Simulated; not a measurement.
# Optical response of a layer of GeBr2 (model structure)

Aim: how much light one layer of GeBr2 (model structure) absorbs, and at which energies. The cell was made here by substitution or stacking, whether or not such a phase is known.

Method: DFT, PBE, plane-wave PAW, default files, scalar-relativistic, independent-particle optical response without local fields.

### Step 1. The starting structure

The cell holds 3 atoms: 2 Br and 1 Ge. Its edges and angles: a = 3.775 Å, b = 3.775 Å, c = 30.007 Å, α = 90.0°, β = 90.0°, γ = 120.0°. All I replaced by Br in a single layer of GeI2. Vacuum lies along c. The height across the vacuum is the one that the program set for its solve, not the one typed.

### Step 2. Relaxation

Spectra hang on bond lengths, so the cell is first brought to its minimum.

This step: DFT, PBE, plane-wave PAW, default files, scalar-relativistic, relaxation.

Input file input.yaml:

```yaml
crystal:
  lattice:
    - [3.77511055, 0.0, 0.0]
    - [-1.88755528, 3.26934164, 0.0]
    - [0.0, 0.0, 19.395]
  atoms:
    - { symbol: Br, position: [0.0, 0.0, 0.58000178] }
    - { symbol: Br, position: [0.66666667, 0.33333333, 0.41999822] }
    - { symbol: Ge, position: [0.33333333, 0.66666667, 0.5] }
  periodic: [true, true, false]
kpoints:
  mp_grid: { grid: [8, 8, 1] }
scf:
  occupations: { method: fermi_dirac, width: 0.05 }
hamiltonian:
  xc: pbe
  pseudopotentials: { kind: paw }
output:
  forces: true
  stress: true
relax:
  f_tol: 0.02
  max_steps: 50
  cell: {}
```

Started as:

```
dft run input.yaml --threads 4 --pin off --max-ram 8192MiB --backend cpu --events-out ev --progress --plain --runs-dir out
```

Numbers of over 12 decimals in the logs are rounded to 6 here.

Output:

```text
Warning: crystal.periodic: the lattice vector that does not repeat stood 0.000° off the slab's normal, 19.395 Å along it as the deck builds it. The run solves the slab on a vector along the normal, 30.007 Å long, with every atom where it was (on the deck's vector they left 16.29 Å outside them, and the widest stretch free of ions among them is 1.55 Å). A fractional position that the run reports is one of the run's ce [...]
crystal.periodic: the lattice vector that does not repeat stood 0.000° off the slab's normal, 19.395 Å along it as the deck builds it. The run solves the slab on a vector along the normal, 30.007 Å long, with every atom where it was (on the deck's vector they left 16.29 Å outside them, and the widest stretch free of ions among them is 1.55 Å). A fractional position that the run reports is one of the run's cell, which [...]
Engine: dft, x86_64-unknown-linux-gnu
Pseudopotentials: kind: paw
Pseudopotential: Br, paw, valence charge 7, recommended cutoff 420 eV (normal), Br.paw
Pseudopotential: Ge, paw, valence charge 14, recommended cutoff 420 eV (normal), Ge.paw
Functional definition: PBE
  parameter kappa = 0.804
  parameter beta = 0.066725
  exchange = pbe_x(kappa = kappa, mu = beta*pi^2/3)
  correlation = pbe_c(beta = beta)
Crystal: 3 atoms, lattice volume = 370.344 Å³
Basis set: ecut = 420 eV, 7265 PW (Γ), exchange–correlation on 54×54×432 points (8 copies of the dense FFT grid, shifted against one another)
Bands: 18, of which v1, the nominal top of the filled ones, is band 14 counted from 1 (13 counted from 0)
Symmetry: 12 space group operations
Space group: P-3m1 (ITA 164), of the structure as read, at distance tolerance 7.2e-5 Å
k-points: 10 of 64
Non-local potential: Br, projectors of the file, l = 0: 2, l = 1: 2, l = 2: 2
Non-local potential: Ge, projectors of the file, l = 0: 2, l = 1: 2, l = 2: 3, l = 3: 1
PAW form: soft (Blöchl's): semilocal exchange-correlation on the pseudo side does not see the compensation charge
PAW one-centre angular grid: Br, 110 points (default); XC on 64 Gauss nodes
PAW one-centre angular grid: Ge, 590 points (default); XC on 64 Gauss nodes
Initial density: superposition of atomic densities (neutral atoms: chi_scale 0, normalization atom), corrected by the library's trained network
Initial wavefunctions: pseudopotential atomic-orbital guess
Functional: x = pbe(κ = 0.804, μ = 0.219515), c = pbe(β = 0.066725)
SCF iter   1: F=—  HF=-9862.696914 eV  |F-HF|=—  |Δ(HF+E_count)|=         —  Δρ=5.84e-4  dr2=2.61e-3  ethr=1.77e-3  ⟨swp⟩=13.1  Hψ=1519  notcnv=0
preconditioner: auto → none  [insulator: Δε(μ)=2.121 eV  Ē_g=10.501 eV  σ=0.050 eV  W_gap=1.00  n_scr=16 (ndim 8)  ℏωp=8.2 eV  f_vac=0.766  D(μ)=0.00/eV (n_scr^D=0)  ε∞_Penn≈1.6]
SCF iter   2: F=—  HF=-9862.697988 eV  |F-HF|=—  |Δ(HF+E_count)|=   1.07e-3  Δρ=3.65e-4  dr2=5.72e-4  ethr=9.31e-6  ⟨swp⟩=3.4  Hψ=539  notcnv=0
SCF iter   3: F=—  HF=-9862.698423 eV  |F-HF|=—  |Δ(HF+E_count)|=   4.35e-4  Δρ=1.30e-4  dr2=6.94e-5  ethr=2.04e-6  ⟨swp⟩=2.2  Hψ=350  notcnv=0
SCF iter   4: F=—  HF=-9862.698482 eV  |F-HF|=—  |Δ(HF+E_count)|=   5.96e-5  Δρ=3.52e-5  dr2=3.79e-6  ethr=2.48e-7  ⟨swp⟩=3.0  Hψ=373  notcnv=0
SCF iter   5: F=—  HF=-9862.698497 eV  |F-HF|=—  |Δ(HF+E_count)|=   1.46e-5  Δρ=1.09e-5  dr2=1.68e-6  ethr=1.35e-8  ⟨swp⟩=2.5  Hψ=341  notcnv=0
SCF iter   6: F=—  HF=-9862.698497 eV  |F-HF|=—  |Δ(HF+E_count)|=   4.72e-7  Δρ=6.84e-6  dr2=6.55e-7  ethr=6.02e-9  ⟨swp⟩=3.0  Hψ=302  notcnv=0
SCF iter   7: F=-9862.698497 eV  HF=-9862.698497 eV  |F-HF|=5.14e-9  |Δ(HF+E_count)|=   4.40e-8  Δρ=2.04e-6  dr2=3.19e-8  ethr=3.57e-10  ⟨swp⟩=5.0  Hψ=902  notcnv=0
SCF 1 converged in 7 iterations: F = -9862.698497 eV  dr2 = 3.19e-8
  greatest PAW one-centre occupation: 0.999 electrons in one spin orbital (limit 2), on the Ge atom at site 2 (counted from 0), in its partial waves of l = 2
relax step   1: F+E_penalty+E_count = -9862.69849741 eV  Δ(F+E_penalty+E_count) = +0.000e0 eV  max|allowed force component| = 1.196e0 eV/Å  Δτ_max = 0.0000 Å  P = +6.118 N/m  Ω = 370.344 Å³  fix = [c, alpha, beta]  reactions: c +0.000 N/m  (7 SCF iters, dr2 threshold 1.00e-7 eV, accepted)
Crystal: 3 atoms, lattice volume = 382.756 Å³
Basis set: ecut = 420 eV, 7493 PW (Γ), exchange–correlation on 54×54×432 points (8 copies of the dense FFT grid, shifted against one another)
Initial density: handed on by an earlier stage of this run
Initial wavefunctions: those handed on with the density
iter 1 solved again at ethr=5.76e-4 eV; its pass at ethr=3.10e-3 eV (dr2=1.61e-1 eV) is discarded
SCF iter   1: F=—  HF=-9863.025787 eV  |F-HF|=—  |Δ(HF+E_count)|=         —  Δρ=3.32e-3  dr2=1.60e-1  ethr=5.76e-4  ⟨swp⟩=2.0  Hψ=1364  notcnv=0
preconditioner: auto → none  [insulator: Δε(μ)=2.748 eV  Ē_g=9.925 eV  σ=0.050 eV  W_gap=1.00  n_scr=16 (ndim 8)  ℏωp=8.1 eV  f_vac=0.754  D(μ)=0.00/eV (n_scr^D=0)  ε∞_Penn≈1.7]
SCF iter   2: F=—  HF=-9863.018255 eV  |F-HF|=—  |Δ(HF+E_count)|=   7.53e-3  Δρ=2.66e-3  dr2=1.35e-1  ethr=5.72e-4  ⟨swp⟩=4.1  Hψ=428  notcnv=0
SCF iter   3: F=—  HF=-9862.987828 eV  |F-HF|=—  |Δ(HF+E_count)|=   3.04e-2  Δρ=8.46e-4  dr2=2.60e-3  ethr=4.82e-4  ⟨swp⟩=3.1  Hψ=366  notcnv=0
SCF iter   4: F=—  HF=-9862.987467 eV  |F-HF|=—  |Δ(HF+E_count)|=   3.61e-4  Δρ=1.39e-4  dr2=4.94e-5  ethr=9.28e-6  ⟨swp⟩=3.2  Hψ=378  notcnv=0
SCF iter   5: F=—  HF=-9862.987547 eV  |F-HF|=—  |Δ(HF+E_count)|=   7.97e-5  Δρ=5.36e-5  dr2=7.20e-6  ethr=1.76e-7  ⟨swp⟩=2.4  Hψ=336  notcnv=0
SCF iter   6: F=-9862.987553 eV  HF=-9862.987553 eV  |F-HF|=6.90e-8  |Δ(HF+E_count)|=   6.24e-6  Δρ=8.95e-6  dr2=2.25e-7  ethr=1.07e-9  ⟨swp⟩=5.1  Hψ=983  notcnv=0
SCF 2 converged in 6 iterations: F = -9862.987553 eV  dr2 = 2.25e-7
relax step   2: F+E_penalty+E_count = -9862.98755328 eV  Δ(F+E_penalty+E_count) = -2.891e-1 eV  max|allowed force component| = 1.419e-1 eV/Å  Δτ_max = 0.1952 Å  P = +1.824 N/m  Ω = 382.756 Å³  energy of the carried Pulay correction = -2.635e-4 eV  fix = [c, alpha, beta]  reactions: c +0.000 N/m  (6 SCF iters, dr2 threshold 3.00e-7 eV, accepted)
Crystal: 3 atoms, lattice volume = 403.656 Å³
Basis set: ecut = 420 eV, 7949 PW (Γ), exchange–correlation on 54×54×432 points (8 copies of the dense FFT grid, shifted against one another)
iter 1 solved again at ethr=1.45e-5 eV; its pass at ethr=3.10e-3 eV (dr2=4.06e-3 eV) is discarded
SCF iter   1: F=—  HF=-9863.060762 eV  |F-HF|=—  |Δ(HF+E_count)|=         —  Δρ=8.36e-4  dr2=4.81e-3  ethr=1.45e-5  ⟨swp⟩=4.2  Hψ=1609  notcnv=0
preconditioner: auto → none  [insulator: Δε(μ)=2.472 eV  Ē_g=9.802 eV  σ=0.050 eV  W_gap=1.00  n_scr=16 (ndim 8)  ℏωp=7.8 eV  f_vac=0.762  D(μ)=0.00/eV (n_scr^D=0)  ε∞_Penn≈1.6]
SCF iter   2: F=—  HF=-9863.059896 eV  |F-HF|=—  |Δ(HF+E_count)|=   8.66e-4  Δρ=4.04e-4  dr2=1.40e-3  ethr=1.45e-5  ⟨swp⟩=2.1  Hψ=246  notcnv=0
SCF iter   3: F=—  HF=-9863.059776 eV  |F-HF|=—  |Δ(HF+E_count)|=   1.20e-4  Δρ=2.44e-4  dr2=7.48e-4  ethr=5.01e-6  ⟨swp⟩=3.1  Hψ=298  notcnv=0
SCF iter   4: F=—  HF=-9863.059639 eV  |F-HF|=—  |Δ(HF+E_count)|=   1.36e-4  Δρ=6.24e-5  dr2=8.27e-6  ethr=2.67e-6  ⟨swp⟩=2.1  Hψ=248  notcnv=0
SCF iter   5: F=—  HF=-9863.059691 eV  |F-HF|=—  |Δ(HF+E_count)|=   5.21e-5  Δρ=1.02e-5  dr2=5.72e-7  ethr=2.95e-8  ⟨swp⟩=2.9  Hψ=349  notcnv=0
SCF iter   6: F=-9863.059691 eV  HF=-9863.059691 eV  |F-HF|=4.50e-9  |Δ(HF+E_count)|=   1.10e-7  Δρ=2.20e-6  dr2=1.37e-8  ethr=1.07e-9  ⟨swp⟩=6.5  Hψ=796  notcnv=0
SCF 3 converged in 6 iterations: F = -9863.059691 eV  dr2 = 1.37e-8
relax step   3: F+E_penalty+E_count = -9863.05969124 eV  Δ(F+E_penalty+E_count) = -7.214e-2 eV  max|allowed force component| = 3.824e-2 eV/Å  Δτ_max = 0.0702 Å  P = +0.972 N/m  Ω = 403.656 Å³  energy of the carried Pulay correction = -6.881e-4 eV  fix = [c, alpha, beta]  reactions: c +0.000 N/m  (6 SCF iters, dr2 threshold 3.00e-7 eV, accepted)
[...]
relax step   4: F+E_penalty+E_count = -9863.08597990 eV  Δ(F+E_penalty+E_count) = -2.629e-2 eV  max|allowed force component| = 3.711e-3 eV/Å  Δτ_max = 0.0599 Å  P = +0.149 N/m  Ω = 425.346 Å³  energy of the carried Pulay correction = -1.105e-3 eV  fix = [c, alpha, beta]  reactions: c +0.000 N/m  (6 SCF iters, dr2 threshold 3.00e-7 eV, accepted)
[...]
relax step   5: F+E_penalty+E_count = -9863.08645804 eV  Δ(F+E_penalty+E_count) = -4.781e-4 eV  max|allowed force component| = 1.907e-3 eV/Å  Δτ_max = 0.0077 Å  P = +0.014 N/m  Ω = 428.807 Å³  energy of the carried Pulay correction = -1.170e-3 eV  fix = [c, alpha, beta]  reactions: c +0.000 N/m  (5 SCF iters, dr2 threshold 3.25e-8 eV, accepted)
[...]
relax step   6: F+E_penalty+E_count = -9863.08844809 eV  Δ(F+E_penalty+E_count) = -1.990e-3 eV  max|allowed force component| = 1.793e-3 eV/Å  Δτ_max = 0.0000 Å  P = +0.051 N/m  Ω = 428.807 Å³  fix = [c, alpha, beta]  reactions: c +0.000 N/m  stress off target by 5.06e-2 N/m on what of the cell is left free  SCF on the basis re-selected at this cell (its energy is not comparable with the rows above)  (9 SCF iters)
[...]
relax step   7: F+E_penalty+E_count = -9863.08849142 eV  Δ(F+E_penalty+E_count) = -4.333e-5 eV  max|allowed force component| = 1.282e-3 eV/Å  Δτ_max = 0.0021 Å  P = +0.003 N/m  Ω = 429.995 Å³  energy of the carried Pulay correction = -2.124e-5 eV  fix = [c, alpha, beta]  reactions: c +0.000 N/m  (5 SCF iters, dr2 threshold 3.73e-9 eV, accepted)
iter 1 solved again at ethr=2.53e-6 eV; its pass at ethr=3.10e-3 eV (dr2=7.09e-4 eV) is discarded
SCF iter   1: F=—  HF=-9863.085656 eV  |F-HF|=—  |Δ(HF+E_count)|=         —  Δρ=7.08e-5  dr2=4.58e-7  ethr=2.53e-6  ⟨swp⟩=3.9  Hψ=1916  notcnv=0
eigensolver tolerance schedule: the retry pair's looser diagonalisation over-reported the residual by 1546.96 of it (diagonalisation noise at an unbounded share of the residual, at the tolerance the schedule requests for it); recorded, not acted on — ethr = c·dr2/N_el stays at c = 1.0e-1
preconditioner: auto → none  [insulator: Δε(μ)=2.336 eV  Ē_g=9.722 eV  σ=0.050 eV  W_gap=1.00  n_scr=16 (ndim 8)  ℏωp=7.6 eV  f_vac=0.766  D(μ)=0.00/eV (n_scr^D=0)  ε∞_Penn≈1.6]
SCF iter   2: F=—  HF=-9863.087464 eV  |F-HF|=—  |Δ(HF+E_count)|=   1.81e-3  Δρ=3.55e-5  dr2=1.29e-7  ethr=1.64e-9  ⟨swp⟩=4.6  Hψ=609  notcnv=0
SCF iter   3: F=—  HF=-9863.088249 eV  |F-HF|=—  |Δ(HF+E_count)|=   7.85e-4  Δρ=1.33e-5  dr2=1.87e-8  ethr=4.62e-10  ⟨swp⟩=2.5  Hψ=344  notcnv=0
SCF iter   4: F=—  HF=-9863.088511 eV  |F-HF|=—  |Δ(HF+E_count)|=   2.62e-4  Δρ=8.12e-7  dr2=4.00e-9  ethr=6.67e-11  ⟨swp⟩=4.1  Hψ=451  notcnv=0
SCF iter   5: F=—  HF=-9863.088512 eV  |F-HF|=—  |Δ(HF+E_count)|=   1.16e-6  Δρ=3.68e-7  dr2=9.00e-10  ethr=1.43e-11  ⟨swp⟩=2.7  Hψ=308  notcnv=0
SCF iter   6: F=—  HF=-9863.088512 eV  |F-HF|=—  |Δ(HF+E_count)|=   1.94e-7  Δρ=1.15e-7  dr2=7.09e-11  ethr=3.21e-12  ⟨swp⟩=2.0  Hψ=324  notcnv=0
SCF iter   7: F=-9863.088512 eV  HF=-9863.088512 eV  |F-HF|=6.25e-9  |Δ(HF+E_count)|=   3.97e-8  Δρ=4.06e-8  dr2=1.33e-11  ethr=1.00e-12  ⟨swp⟩=9.1  Hψ=1088  notcnv=0
SCF 8 converged in 7 iterations: F = -9863.088512 eV  dr2 = 1.33e-11
relax step   8: F+E_penalty+E_count = -9863.08851215 eV  Δ(F+E_penalty+E_count) = -2.073e-5 eV  max|allowed force component| = 1.283e-3 eV/Å  Δτ_max = 0.0000 Å  P = +0.002 N/m  Ω = 429.995 Å³  fix = [c, alpha, beta]  reactions: c +0.000 N/m  stress off target by 2.23e-3 N/m on what of the cell is left free  SCF on the basis re-selected at this cell (its energy is not comparable with the rows above)  (7 SCF iters)
basis re-selected at this cell: Δ(F+E_penalty+E_count) = -2.073e-5 eV, ΔP = -0.000 N/m vs the last step (what re-selecting the basis moved, of the pressure what is left beyond the Pulay correction that the steps carried, after the strain that the cell walked since its last selection, with what the two solves' SCF thresholds leave and, on support functions, any second-order correction that the steps lacked; it is no m [...]
SCF converged after 7 iterations
Free energy (F): -9863.088512 eV
Harris-Foulkes:  -9863.088512 eV  (|F-HF|=6.25e-9)
Internal energy: -9863.088512 eV  (E = F + TS)
E sigma→0 (E₀):  -9863.088512 eV
Fermi energy:    -5.368137 eV
--- Per-component energies (eV) ---
  E_band       = -514.948759
  E_kinetic    = 372.628558
  E_local      = -33077.599077  (includes V_loc(G=0)·N_el)
  E_nonlocal   = 551.957076
  E_hartree    = 16114.165477
  E_xc         = -602.341522
  E_vxc        = -268.444602  (∫ρ·V_xc dr)
  E_paw        = -6505.505671  (= ΣΔE_a)
  E_vpaw       = -321.822451  (= ΣTr[D̂ρ^β])
  E_aug_tail   = 0.000246  (compensation charges beyond the density's cutoff)
  E_ewald      = 13283.606401
  E_smearing   = -0.000000  (= −TS)
  E_closure    = -0.000000  (closes the sum)
  Σ components = -9863.088512   (vs F -9863.088512, Δ=0.00e0)
--- Forces (eV/Å), atoms counted from 1 ---
  atom   1  Br     0.00000000     0.00000000    -0.00128305
  atom   2  Br    -0.00000000    -0.00000000     0.00128305
  atom   3  Ge    -0.00000000    -0.00000000     0.00000000
  max |Σ_I F_I| component: 3.70e-17 eV/Å
--- 2D stress c σ (N/m, compression-positive) ---
        0.002228      -0.000000      -0.000000
       -0.000000       0.002228       0.000000
       -0.000000       0.000000       0.000000
  P = ½ c Tr σ = 0.0022 N/m
--- Relaxed structure (6 steps of the walk, 6 accepted, 2 SCFs on fresh bases) ---
  F+E_penalty+E_count = -9863.08851215 eV   max|allowed force component| = 1.283e-3 eV/Å   (the final SCF, on the basis selected at the relaxed cell)
  cell:  # Å, volume = 429.9949 Å³
    - [4.067789, 3.110556531928945e-9, 0]
    - [-2.033894, 3.522808, 0]
    - [0, 0, 30.006538]
  atoms:
    - { symbol: Br, position: [1.1693773385475203e-18, 3.1333371290346343e-19, 0.376734] }
    - { symbol: Br, position: [0.666667, 0.333333, 0.269625] }
    - { symbol: Ge, position: [0.333333, 0.666667, 0.323180] }
```

It took 8.1 s on 4 threads of Intel Xeon Platinum 8375C at 2.90GHz (Ice Lake), shared host; peak memory 0.78 GiB; 29 s of CPU time.

With the open boundary the program solves in a cell lengthened to 30.0 Å along the normal; volumes below are of that cell.

Relaxation path:

```
step  energy less that of the first step (eV)  largest force component (eV/Å)  volume (Å³)
   1                                   0.0000                          1.1963       370.34
   2                                  -0.2891                          0.1419       382.76
   3                                  -0.3612                          0.0382       403.66
   4                                  -0.3875                          0.0037       425.35
   5                                  -0.3880                          0.0019       428.81
  6*                                  -0.3900                          0.0018       428.81
   7                                  -0.3900                          0.0013       429.99
  8*                                  -0.3900                          0.0013       429.99
```

Relaxation steps marked * repeat the geometry before them on a plane-wave basis chosen anew for their cell, so energy and pressure can jump there.

Forces are held to the 12 operations that the run works with; a distortion that breaks them can't arise in this run.

```
cell as run  before  after  change
      a (Å)   3.775  4.068  +7.8 %
      b (Å)   3.775  4.068  +7.8 %
```

The atoms that moved most (Å, along periodic axes as changes of fractional coordinates times the final cell, across vacuum about the mean position):

```
atom     dx     dy      dz  length
 Br2  0.000  0.000  -0.055   0.055
 Br1  0.000  0.000   0.055   0.055
```

Final coordinates:

```xyz
3
Lattice="4.0678 0.0000 0.0000 -2.0339 3.5228 0.0000 0.0000 0.0000 30.0065" Properties=species:S:1:pos:R:3
Br    0.0000    0.0000   11.3045
Br    2.0339    1.1743    8.0905
Ge    0.0000    2.3485    9.6975
```

The relaxation ends with a largest force component of 0.0013 eV/Å.

(Continued in part 2 of 3.)

[Logs are printed without paths, hosts, clocks, repeated set-up lines and the standing remarks that a program may print on its own settings, such as how far it seeks lower states.]

[Hosts, paths, dates, database ids (printed as entryN), source tags and the programs' standing remarks are cut or masked in the printed files.]
